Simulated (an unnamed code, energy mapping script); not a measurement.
## Spin model of TiBr2 from collinear orders

Aim: the exchange couplings of TiBr2 from the energies of a few collinear orders, and the ordering temperature that they give.

Program: the unnamed code. Level of theory: HSE06; plane waves, collinear spin, no spin–orbit coupling. Results are calculated unless marked as measured.

The database entry behind the starting cell has ideal inner coordinates that were not refined, so it need not match the best structure at ambient conditions.

### 1. The structure

The structure is trigonal, space group P-3m1 (No. 164). Conventional cell: a = 3.629 Å, b = 3.629 Å, c = 6.492 Å, α = 90.00°, β = 90.00°, γ = 120.00°. Ti has 6 Br at 2.65 Å nearest. Nearest to Br lie 3 Ti at 2.65 Å. Farther neighbours and most contacts between anions are not listed.

Structure file:

```cif
data_structure
_symmetry_space_group_name_H-M 'P-3m1'
_symmetry_Int_Tables_number 164
_cell_length_a 3.6290
_cell_length_b 3.6290
_cell_length_c 6.4920
_cell_angle_alpha 90.000
_cell_angle_beta 90.000
_cell_angle_gamma 120.000
_cell_volume 74.04
loop_
_atom_site_label
_atom_site_type_symbol
_atom_site_symmetry_multiplicity
_atom_site_Wyckoff_symbol
_atom_site_fract_x
_atom_site_fract_y
_atom_site_fract_z
_atom_site_occupancy
Ti1 Ti 1 a 0.00000 0.00000 0.00000 1
Br1 Br 2 d 0.33333 0.66667 0.25000 1
```

Exact exchange localises the open shell without a U to choose, and it is dear.

### 2. Parallel start in cell A (6 atoms)

The parallel order is the zero of energy for this cell and mesh.

input.yaml

```yaml
crystal:
  lattice:
    - [-3.629, 0.0, 0.0]
    - [0.0, 6.28561238, 0.0]
    - [1.8145, -3.14280619, -6.492]
  atoms:
    - { symbol: Ti, position: [0.0, 0.0, 0.0], spin: 1.0 }
    - { symbol: Ti, position: [0.5, 0.5, 0.0], spin: 1.0 }
    - { symbol: Br, position: [0.875, 0.208333334, 0.75] }
    - { symbol: Br, position: [0.375, 0.708333333, 0.75] }
    - { symbol: Br, position: [0.125, 0.791666666, 0.25] }
    - { symbol: Br, position: [0.625, 0.291666667, 0.25] }
magnetization:
  spin_polarized: true
kpoints:
  mp_grid: { grid: [5, 3, 5] }
hamiltonian:
  xc: hse06
scf:
  occupations: { method: fermi_dirac, width: 0.05 }
output:
  eigenvalues: true
```

Run with:

```console
$ dft run input.yaml --threads 4 --pin off --max-ram 8192MiB --backend cpu --events-out ev --progress --plain --runs-dir out
```

Numbers of over 12 decimals in the logs are rounded to 6 here.

Output:

```text
Engine: dft, aarch64-unknown-linux-gnu
Pseudopotentials: kind: paw
Pseudopotential: Ti, paw, valence charge 12, recommended cutoff 420 eV (normal), Ti.paw
Pseudopotential: Br, paw, valence charge 7, recommended cutoff 420 eV (normal), Br.paw
Functional definition: HSE06
  parameter a = 0.25
  parameter omega = 0.11/bohr
  exchange = pbe_x - a*pbe_x_sr(omega) + a*exact_x_sr(omega)
  correlation = pbe_c
Crystal: 6 atoms, lattice volume = 148.086 Å³
Basis set: ecut = 420 eV, 2901 PW (Γ)
Bands: 33, of which v1, the nominal top of the filled ones, is band 26 counted from 1 (25 counted from 0)
Symmetry: 8 space group operations
Space group: P-3m1 (ITA 164), of the structure as read, at distance tolerance 5.3e-5 Å
Magnetic group: BNS 164.85 (UNI 1315), of the structure as read, at distance tolerance 5.3e-5 Å
k-points: 24 of 75
Non-local potential: Ti, projectors of the file, l = 0: 3, l = 1: 2, l = 2: 3, l = 3: 1
Non-local potential: Br, projectors of the file, l = 0: 2, l = 1: 2, l = 2: 2
PAW form: soft (Blöchl's): semilocal exchange-correlation on the pseudo side does not see the compensation charge
PAW frozen core: Ti, regenerated for the run's functional, and the local potential with it (the file was generated under x = pbe(κ = 0.804, μ = 0.219515), c = pbe(β = 0.066725))
PAW frozen core: Br, regenerated for the run's functional, and the local potential with it (the file was generated under x = pbe(κ = 0.804, μ = 0.219515), c = pbe(β = 0.066725))
PAW one-centre angular grid: Ti, 590 points (default); XC on 64 Gauss nodes
PAW one-centre angular grid: Br, 110 points (default); XC on 64 Gauss nodes
Initial density: superposition of atomic densities (chi_scale 0.1, normalization cell, long waves kept (reshape's long-wave potential 0.16 eV rms))
Starting moments: Σ|m| = 2 μB on 2 of 6 sites
Initial wavefunctions: pseudopotential atomic-orbital guess
Functional: x = pbe(κ = 0.804, μ = 0.219515), c = pbe(β = 0.066725), warm-up for x = pbe(κ = 0.804, μ = 0.219515) + 0.25 (exact − pbe) at short range (hse, ω = 0.207870 Å⁻¹), c = pbe(β = 0.066725); HSE06 as pw.x's `hse` composes it (authors' and Libxc's form: `xc: wpbeh`)
SCF iter   1: F=—  HF=-16152.416238 eV  |F-HF|=—  |Δ(HF+E_count)|=         —  Δρ=1.24e-1 (↑1.24e-1 ↓9.65e-2)  dr2=1.73e2  dr2_m=3.49e-1  M=2.596 μB ∫|m|=3.167 μB  β_m=1.00  ethr=1.00e-1  ⟨swp⟩=3.1  Hψ=4332  notcnv=0
preconditioner: auto → Kerker (q_TF=auto, 2.292 Å⁻¹)  [metal: Δε(μ)=0.014 eV  Ē_g=5.590 eV  σ=0.050 eV  W_gap=0.07  n_scr=38 (ndim 8)  ℏωp=18.3 eV  f_vac=0.012  D(μ)=10.09/eV (n_scr^D=90)]
spin=Collinear: Kerker preconditioning applied to the charge; magnetization (m = ρ↑ − ρ↓) channel mixes plain (no charge-response kernel on spin).
SCF iter   2: F=—  HF=-16139.732491 eV  |F-HF|=—  |Δ(HF+E_count)|=    1.27e1  Δρ=3.11e-2 (↑3.11e-2 ↓1.69e-2)  dr2=7.20e0  dr2_m=1.58e-1  M=2.392 μB ∫|m|=2.451 μB  β_m=0.30  ethr=1.00e-1  ⟨swp⟩=4.0  Hψ=3841  notcnv=0
SCF iter   3: F=—  HF=-16139.328182 eV  |F-HF|=—  |Δ(HF+E_count)|=   4.04e-1  Δρ=1.99e-2 (↑1.99e-2 ↓1.17e-2)  dr2=4.54e0  dr2_m=5.30e-2  M=2.559 μB ∫|m|=2.618 μB  β_m=1.00  ethr=1.38e-2  ⟨swp⟩=3.5  Hψ=3454  notcnv=0
SCF iter   4: F=—  HF=-16138.579732 eV  |F-HF|=—  |Δ(HF+E_count)|=   7.48e-1  Δρ=1.48e-2 (↑1.48e-2 ↓5.54e-3)  dr2=1.32e0  dr2_m=5.10e-2  M=2.934 μB ∫|m|=2.998 μB  β_m=1.00  ethr=8.73e-3  ⟨swp⟩=4.0  Hψ=4574  notcnv=0  defer=1
SCF iter   5: F=—  HF=-16138.311259 eV  |F-HF|=—  |Δ(HF+E_count)|=   2.68e-1  Δρ=4.39e-3 (↑4.39e-3 ↓4.18e-3)  dr2=1.72e-1  dr2_m=1.34e-3  M=2.962 μB ∫|m|=3.028 μB  β_m=0.30  ethr=2.53e-3  ⟨swp⟩=4.4  Hψ=3917  notcnv=0  defer=1
SCF iter   6: F=—  HF=-16138.366136 eV  |F-HF|=—  |Δ(HF+E_count)|=   5.49e-2  Δρ=8.58e-3 (↑8.58e-3 ↓4.05e-3)  dr2=3.22e-1  dr2_m=9.70e-3  M=2.872 μB ∫|m|=2.935 μB  β_m=0.30  ethr=3.32e-4  ⟨swp⟩=5.4  Hψ=5183  notcnv=0  defer=12
Mixer restart at iter 6: flushing history
spin-set hold released at iteration 6 (site moments contracting): the magnetisation degrees of freedom join the quasi-Newton model from the next iteration; the mixer history was flushed
SCF iter   7: F=—  HF=-16138.318156 eV  |F-HF|=—  |Δ(HF+E_count)|=   4.80e-2  Δρ=3.32e-3 (↑3.32e-3 ↓2.59e-3)  dr2=7.64e-2  dr2_m=5.72e-4  M=2.939 μB ∫|m|=3.004 μB  β_m=0.41  ethr=3.32e-4  ⟨swp⟩=4.3  Hψ=3941  notcnv=0  defer=28
SCF iter   8: F=—  HF=-16138.324775 eV  |F-HF|=—  |Δ(HF+E_count)|=   6.62e-3  Δρ=1.93e-3 (↑1.93e-3 ↓1.37e-3)  dr2=1.05e-2  dr2_m=1.65e-3  M=3.021 μB ∫|m|=3.090 μB  β_m=0.71  ethr=1.47e-4  ⟨swp⟩=4.2  Hψ=4125  notcnv=0  defer=4
SCF iter   9: F=—  HF=-16138.337842 eV  |F-HF|=—  |Δ(HF+E_count)|=   1.31e-2  Δρ=7.85e-4 (↑5.74e-4 ↓7.85e-4)  dr2=2.91e-3  dr2_m=2.85e-4  M=3.083 μB ∫|m|=3.156 μB  β_m=0.80  ethr=2.02e-5  ⟨swp⟩=4.2  Hψ=4016  notcnv=0  defer=1
[...]
SCF 1 converged in 18 iterations: F = -16138.341005 eV  dr2 = 2.31e-10
  greatest PAW one-centre occupation: 0.999 electrons in one spin orbital (limit 2), on the Ti atom at site 1 (counted from 0), in its partial waves of l = 0
Initial density: handed on by an earlier stage of this run
Starting moments: Σ|m| = 2 μB on 2 of 6 sites; this step starts from the density that it was given
Initial wavefunctions: those handed on with the density
[...]
Frozen-core exchange: fock
[...]
preconditioner: auto → none  [insulator: Δε(μ)=1.439 eV  Ē_g=10.927 eV  σ=0.050 eV  W_gap=1.00  n_scr=38 (ndim 8)  ℏωp=18.3 eV  f_vac=0.031  D(μ)=0.00/eV (n_scr^D=0)]
[...]
SCF iter   7: F=—  HF=-16146.357891 eV  |F-HF|=—  |Δ(HF+E_count)|=   5.47e-6  Δρ=8.15e-6 (↑8.15e-6 ↓4.51e-6)  dr2=7.97e-7  dr2_m=3.96e-8  M=4.000 μB ∫|m|=4.119 μB  β_m=0.28  ethr=1.27e-9  ⟨swp⟩=5.0  Hψ=4458  notcnv=0  defer=7
SCF iter   8: F=—  HF=-16146.357899 eV  |F-HF|=—  |Δ(HF+E_count)|=   7.36e-6  Δρ=6.46e-6 (↑6.46e-6 ↓3.78e-6)  dr2=2.53e-7  dr2_m=2.61e-8  M=4.000 μB ∫|m|=4.119 μB  β_m=0.60  ethr=1.68e-10  ⟨swp⟩=6.1  Hψ=6139  notcnv=0  defer=3
SCF iter   9: F=-16146.357902 eV  HF=-16146.357902 eV  |F-HF|=4.71e-9  |Δ(HF+E_count)|=   3.21e-6  Δρ=6.49e-6 (↑6.49e-6 ↓1.65e-6)  dr2=2.69e-8  dr2_m=1.89e-8  M=4.000 μB ∫|m|=4.119 μB  ethr=5.01e-11  ⟨swp⟩=6.8  Hψ=7148  notcnv=0  defer=13
SCF 4 converged in 9 iterations: F = -16146.357902 eV  dr2 = 2.69e-8
hybrid outer 3: dexx = +1.095e-3 eV, tail = 1.32e-5 eV, Δε = 1.68e-2 eV (about 4.89e-3 eV left of the loop's levels)
Exchange kernel: α = 0.2500, screened, ω = 0.2079 Å⁻¹, Wigner–Seitz truncation, v(0) = 1044.5335 eV·Å³, q-mesh 5×3×5, nearest image of the exchange supercell L = 18.14 Å, pair-density grid 24×40×45, without the augmentation charges, whose exchange is taken in its separable form by FFT convolution over the k-point mesh (the finest that the files' search goes to), smooth part of the exact exchange by density-matrix convolution
Frozen-core exchange: fock
SCF iter   1: F=—  HF=-16146.357905 eV  |F-HF|=—  |Δ(HF+E_count)|=         —  Δρ=1.39e-5 (↑1.39e-5 ↓1.66e-6)  dr2=1.52e-7  dr2_m=7.49e-8  M=4.000 μB ∫|m|=4.119 μB  β_m=0.30  ethr=2.74e-8  ⟨swp⟩=6.7  Hψ=3970  notcnv=0
preconditioner: auto → none  [insulator: Δε(μ)=1.437 eV  Ē_g=10.925 eV  σ=0.050 eV  W_gap=1.00  n_scr=38 (ndim 8)  ℏωp=18.3 eV  f_vac=0.031  D(μ)=0.00/eV (n_scr^D=0)]
SCF iter   2: F=—  HF=-16146.357906 eV  |F-HF|=—  |Δ(HF+E_count)|=   2.27e-7  Δρ=1.44e-5 (↑1.44e-5 ↓1.53e-6)  dr2=1.18e-7  dr2_m=8.10e-8  M=4.000 μB ∫|m|=4.119 μB  β_m=0.65  ethr=1.61e-10  ⟨swp⟩=4.5  Hψ=3507  notcnv=0  defer=32
SCF iter   3: F=—  HF=-16146.357906 eV  |F-HF|=—  |Δ(HF+E_count)|=   1.07e-7  Δρ=8.53e-6 (↑8.53e-6 ↓1.63e-6)  dr2=4.56e-8  dr2_m=3.15e-8  M=4.000 μB ∫|m|=4.119 μB  β_m=0.82  ethr=1.59e-10  ⟨swp⟩=4.8  Hψ=3575  notcnv=0  defer=22
SCF iter   4: F=—  HF=-16146.357906 eV  |F-HF|=—  |Δ(HF+E_count)|=   1.25e-7  Δρ=4.11e-6 (↑4.11e-6 ↓1.11e-6)  dr2=3.34e-8  dr2_m=5.71e-9  M=4.000 μB ∫|m|=4.119 μB  β_m=0.91  ethr=4.37e-11  ⟨swp⟩=5.4  Hψ=4524  notcnv=0  defer=11
SCF iter   5: F=—  HF=-16146.357906 eV  |F-HF|=—  |Δ(HF+E_count)|=   6.79e-8  Δρ=3.26e-6 (↑3.26e-6 ↓1.09e-6)  dr2=4.01e-8  dr2_m=3.19e-9  M=4.000 μB ∫|m|=4.119 μB  β_m=0.96  ethr=3.64e-11  ⟨swp⟩=5.3  Hψ=4665  notcnv=0  defer=10
SCF iter   6: F=—  HF=-16146.357906 eV  |F-HF|=—  |Δ(HF+E_count)|=   6.52e-8  Δρ=2.60e-6 (↑2.60e-6 ↓1.19e-6)  dr2=6.06e-8  dr2_m=1.95e-9  M=4.000 μB ∫|m|=4.119 μB  β_m=0.81  ethr=3.64e-11  ⟨swp⟩=5.2  Hψ=4560  notcnv=0  defer=12
SCF iter   7: F=-16146.357906 eV  HF=-16146.357906 eV  |F-HF|=1.69e-9  |Δ(HF+E_count)|=   4.92e-8  Δρ=2.13e-6 (↑2.13e-6 ↓5.60e-7)  dr2=8.18e-9  dr2_m=1.97e-9  M=4.000 μB ∫|m|=4.119 μB  ethr=3.64e-11  ⟨swp⟩=5.4  Hψ=4607  notcnv=0  defer=11
SCF 5 converged in 7 iterations: F = -16146.357906 eV  dr2 = 8.18e-9
hybrid outer 4: dexx = +3.993e-6 eV, tail = 1.40e-7 eV, Δε = 1.25e-3 eV (about 5.81e-4 eV left of the loop's levels)
at 1 of the mixer's solves, all of them in the SCFs whose states led to this one, it left a direction of its history that read negative out of its fit and stepped the other way along it
this state was not tested for a lower state beside it, because the functional holds exact exchange (a hybrid, or Hartree-Fock), whose exchange loop this test does not read (fock_operator); the stability check (scf.self_checks: high) cannot read this state: a pseudopotential is PAW: the check reads norm-conserving sets alone
hybrid SCF converged: 4 outer / 30 inner (+18 warm-up), last move |dexx| = 3.99e-6 eV, tail = 1.40e-7 eV
Magnetization: 4.0000 μB (28.0000 up, 24.0000 down)
Absolute magnetization: 4.1135 μB (∫|ρ↑−ρ↓|, with the PAW one-centre terms)
Spin contamination: 0.0112 ħ² per cell (⟨S²⟩ above its minimum at these occupations)
Per-site moments (μB) at R_I (Å): [(1.579637, 1.093242), (1.579637, 1.093242), (0.00612826, 1.093242), (0.00612826, 1.093242), (0.00612826, 1.093242), (0.00612826, 1.093242)]
Free energy (F): -16146.357906 eV
Frozen-core exchange: fock
Harris-Foulkes:  -16146.357906 eV  (|F-HF|=1.69e-9)
Internal energy: -16146.357906 eV  (E = F + TS)
E sigma→0 (E₀):  -16146.357906 eV
Entropy (-TS):   -0.000000 eV (-0.000 meV/atom)
Fermi energy:    7.963413 eV
--- Per-component energies (eV) ---
  E_band       = -562.316296
  E_kinetic    = 1084.250883
  E_local      = -3772.280896  (includes V_loc(G=0)·N_el)
  E_nonlocal   = 306.100955
  E_hartree    = 1483.153112
  E_xc         = -991.349287
  E_vxc        = -528.727189  (∫ρ·V_xc dr)
  E_exx        = -135.783748  (= α·E_x^exact, valence–valence)
  E_paw        = -11222.509167  (= ΣΔE_a)
  E_vpaw       = -346.400825  (= ΣTr[D̂ρ^β])
  E_aug_tail   = 0.000263  (compensation charges beyond the density's cutoff)
  E_ewald      = -2896.143273
  E_core_change = -1.796747  (= ΣΔE_core)
  E_smearing   = -0.000000  (= −TS)
  E_closure    = -0.000000  (closes the sum)
  Σ components = -16146.357906   (vs F -16146.357906, Δ=0.00e0)
--- Band table (eV; the first three rows and the last of 48) ---
  k-point 0 ↑: bands = [... 22 lower, 4.1097, 4.1099, 5.6885, 6.0305, 6.0311, 7.1749, 8.6364, 9.7990, ... 3 higher]
  k-point 1 ↑: bands = [... 22 lower, 4.0768, 4.0770, 5.7162, 6.0284, 6.0289, 7.1841, 8.7624, 9.7839, ... 3 higher]
  k-point 2 ↑: bands = [... 22 lower, 4.0213, 4.0215, 5.7582, 6.0249, 6.0255, 7.1984, 8.8767, 9.7586, ... 3 higher]
  k-point 23 ↓: bands = [... 22 lower, 2.9029, 3.2054, 9.0985, 9.3881, 11.3171, 11.3601, 11.4136, 11.4567, ... 3 higher]
```

Wall time 3.1 min (4 threads of Arm Neoverse V1, shared host); peak memory 3.8 GiB.

Reading the cycles: dr2 is the Hartree energy of the density residual (eV), the measure of convergence; HF is the Harris–Foulkes estimate of the energy, which meets the free energy F at convergence.

Spin moment in the sphere by atom:

| atom | spin moment in the sphere (μB) |
| --- | --- |
| Ti1 | 1.58 |
| Ti2 | 1.58 |
| Br3 | 0.01 |
| Br4 | 0.01 |
| Br5 | 0.01 |
| Br6 | 0.01 |

The run ends ferromagnetic.

### 3. Order 2: compensated +−, cell A of 6 atoms

This order reverses 4 of the 6 neighbours at 3.63 Å, counted for an average magnetic atom.

input.yaml: that of step 2 with these lines changed.

```diff
@@ -7,3 +7,3 @@
     - { symbol: Ti, position: [0.0, 0.0, 0.0], spin: 1.0 }
-    - { symbol: Ti, position: [0.5, 0.5, 0.0], spin: 1.0 }
+    - { symbol: Ti, position: [0.5, 0.5, 0.0], spin: -1.0 }
     - { symbol: Br, position: [0.875, 0.208333334, 0.75] }
```

Output:

```text
[...]
Crystal: 6 atoms, lattice volume = 148.086 Å³
Basis set: ecut = 420 eV, 2901 PW (Γ)
Bands: 33, of which v1, the nominal top of the filled ones, is band 26 counted from 1 (25 counted from 0)
Symmetry: 4 space group operations
[...]
k-points: 24 of 75
[...]
Starting moments: Σ|m| = 2 μB on 2 of 6 sites
Starting magnetic order: antiferromagnet; a translation exchanges its spin sublattices: spin-degenerate at every k-point
[...]
the translation (0.5, 0.5, 0) carries every atom to within crystal.symmetry.tolerance of an atom of its element with the starting moment reversed, but both spin channels are solved: under a hybrid functional one channel is solved only on norm-conserving pseudopotentials (hamiltonian.pseudopotentials.kind)
SCF iter   1: F=—  HF=-16152.462170 eV  |F-HF|=—  |Δ(HF+E_count)|=         —  Δρ=1.11e-1 (↑1.11e-1 ↓1.11e-1)  dr2=1.72e2  dr2_m=3.86e-1  M=-0.000 μB ∫|m|=3.059 μB  β_m=1.00  ethr=1.00e-1  ⟨swp⟩=3.1  Hψ=4339  notcnv=0
[...]
SCF iter  21: F=-16138.441386 eV  HF=-16138.441386 eV  |F-HF|=5.09e-11  |Δ(HF+E_count)|=  3.15e-10  Δρ=2.16e-7 (↑2.16e-7 ↓1.91e-7)  dr2=1.18e-10  dr2_m=2.50e-11  M=-0.000 μB ∫|m|=3.279 μB  ethr=3.39e-12  ⟨swp⟩=3.4  Hψ=3611  notcnv=0
SCF 1 converged in 21 iterations: F = -16138.441386 eV  dr2 = 1.18e-10
[...]
Frozen-core exchange: fock
[...]
SCF 2 converged in 11 iterations: F = -16145.435968 eV  dr2 = 2.21e-8
hybrid outer 1: dexx = +2.063e-1 eV, tail = 1.06e0 eV
[...]
Frozen-core exchange: fock
[...]
SCF 3 converged in 9 iterations: F = -16145.901917 eV  dr2 = 8.02e-9
[...]
hybrid outer 2: dexx = +2.695e-1 eV, tail = inf eV, first dr2_mag = 4.77e-2 eV (risen), magnetization grown 1.0643 times (not accepted), Δε = 4.99e-1 eV (about 7.25e-1 eV left of the loop's levels)
[...]
Frozen-core exchange: fock
[...]
SCF 4 converged in 8 iterations: F = -16146.342026 eV  dr2 = 6.46e-9
[...]
hybrid outer 3: dexx = +1.044e-1 eV, tail = inf eV, magnetization grown 1.0441 times (not accepted), Δε = 3.72e-1 eV (about 3.47e-1 eV left of the loop's levels)
[...]
Frozen-core exchange: fock
[...]
SCF 5 stopped early in 3 iterations: F = -16146.511016 eV  dr2 = 3.26e-3
[...]
Frozen-core exchange: fock
[...]
SCF 6 stopped early in 15 iterations: F = -16146.520094 eV  dr2 = 3.99e-6
[...]
Frozen-core exchange: fock
[...]
SCF 7 converged in 6 iterations: F = -16146.520141 eV  dr2 = 2.96e-8
[...]
hybrid outer 6: dexx = +1.015e-5 eV, tail = 4.05e-7 eV, magnetization grown 1.0326 times (not accepted), Δε = 4.57e-3 eV (about 5.60e-3 eV left of the loop's levels)
[...]
Frozen-core exchange: fock
[...]
SCF 8 converged in 2 iterations: F = -16146.520139 eV  dr2 = 1.56e-8
[...]
Magnetization: -0.0000 μB (26.0000 up, 26.0000 down)
Absolute magnetization: 3.9079 μB (∫|ρ↑−ρ↓|, with the PAW one-centre terms)
[...]
Per-site moments (μB) at R_I (Å): [(1.519138, 1.093242), (-1.519136, 1.093242), (0.00277559, 1.093242), (-0.00277546, 1.093242), (0.00277559, 1.093242), (-0.00277546, 1.093242)]
Free energy (F): -16146.520139 eV
Frozen-core exchange: fock
[...]
Internal energy: -16146.520139 eV  (E = F + TS)
E sigma→0 (E₀):  -16146.520139 eV
Fermi energy:    7.716475 eV
[...]
--- Band table (eV; the first three rows and the last of 48) ---
  k-point 0 ↑: bands = [... 22 lower, 4.1259, 4.1407, 6.0015, 6.4826, 8.6670, 9.3055, 10.4352, 10.6901, ... 3 higher]
  k-point 1 ↑: bands = [... 22 lower, 4.0929, 4.1074, 6.0156, 6.4860, 8.7305, 9.3546, 10.4833, 10.7406, ... 3 higher]
  k-point 2 ↑: bands = [... 22 lower, 4.0369, 4.0511, 6.0370, 6.4911, 8.7745, 9.4029, 10.5627, 10.8056, ... 3 higher]
  k-point 23 ↓: bands = [... 22 lower, 2.8570, 3.1150, 6.1495, 6.5132, 9.3371, 10.2760, 10.6807, 10.8962, ... 3 higher]
```

It took 4.3 min on 4 threads; peak memory 3.9 GiB; 16 min of CPU time.

Spin moment in the sphere by atom:

| atom | spin moment in the sphere (μB) |
| --- | --- |
| Ti1 | 1.52 |
| Ti2 | -1.52 |
| Br3 | 0.00 |
| Br4 | 0.00 |
| Br5 | 0.00 |
| Br6 | 0.00 |

The run ends antiferromagnetic, 81.12 meV a magnetic atom below the parallel order of its cell.

### 4. The fit

Each energy difference is a sum of couplings weighted by the pairs that the order reverses. A few near shells are fitted to the differences by least squares. Energies are those extrapolated to zero occupation width, not the free energies F.

The orders that converged (zero: parallel moments in the same cell):

| order | atoms | energy (meV a magnetic atom) | moments (μB) | moments kept as typed | opposed neighbours at 3.63 Å |
| --- | --- | --- | --- | --- | --- |
| parallel | 6 | 0.00 | 1.58 | yes | 0 |
| compensated +− | 6 | -81.12 | 1.52 | yes | 4 |

Couplings from the energies, with E = −Σ J e·e over ordered pairs:

| pair | distance (Å) | neighbours | J (meV) |
| --- | --- | --- | --- |
| Ti–Ti | 3.63 | 6 | -10.1 |

These orders cannot tell some unfitted shells from fitted ones: the value at 3.63 Å holds J(3.63) + J(6.29) + 0.5 J(6.49); other unfitted shells add to the values wholly or in part. No temperature is drawn.

Limits of this fit: one energy difference fixes this value, which holds the part of every shell that the order reverses; open shells started apart.

### 5. Comparison

The first set of orders, under PBE+U (3 eV), took 71 s of CPU time summed over its finished orders (seed run apart), these 28 min.

| quantity | this set | first set |
| --- | --- | --- |
| J at 3.63 Å, meV | -10.1 | -7.18 |

The coupling that led in the first set goes from -7.18 to -10.1 meV.

### 6. Outcome

```yaml
lowest_order_tried: compensated +−
largest_fitted_value_a_combination_of_shells_ti_ti_at_3p63_a: -10.1 meV
```

Of the orders tried, TiBr2 prefers the order “compensated +−” under HSE06, with 4 of 6 neighbours at 3.63 Å opposed. How the layers stack magnetically is not fixed by these couplings. Orders that were not tried, spirals among them, may lie lower. The coupling at 3.63 Å is 1.4 times that of the first set, at 24 times the CPU time. The largest fitted value is -10 meV, at 3.63 Å. It is a combination of shells that these orders cannot split, so neither its size nor its sign can be laid on that pair alone. The orders also reverse pairs at 6.29 and 6.49 Å, which are not fitted, so the fitted values hold their part too. No fitted order reverses the pairs at 7.26 Å, so their coupling is unknown and is set to zero in the model. 1 energy difference fixes 1 coupling with none to spare, so the fit tests nothing. In the fitted orders moments change by up to 3.8 % against the parallel run of the same cell, so their size stays put. With a near shell that the orders cannot separate, no temperature is given. The fit is in doubt: open shells started apart. The couplings are then rough, the small ones most of all.

[Logs and program files are shortened in this print: banners, set-up blocks, solver, clock and traceback lines can be left out without a mark of their own.]

[Logs are printed without paths, hosts, clocks, repeated set-up lines and the standing remarks that a program may print on its own settings, such as how far it seeks lower states.]

[Hosts, paths, dates, database ids (printed as entryN), source tags and the programs' standing remarks are cut or masked in the printed files.]

[Where a cell is said to come from a database of computed structures, the database is the Materials Project.]
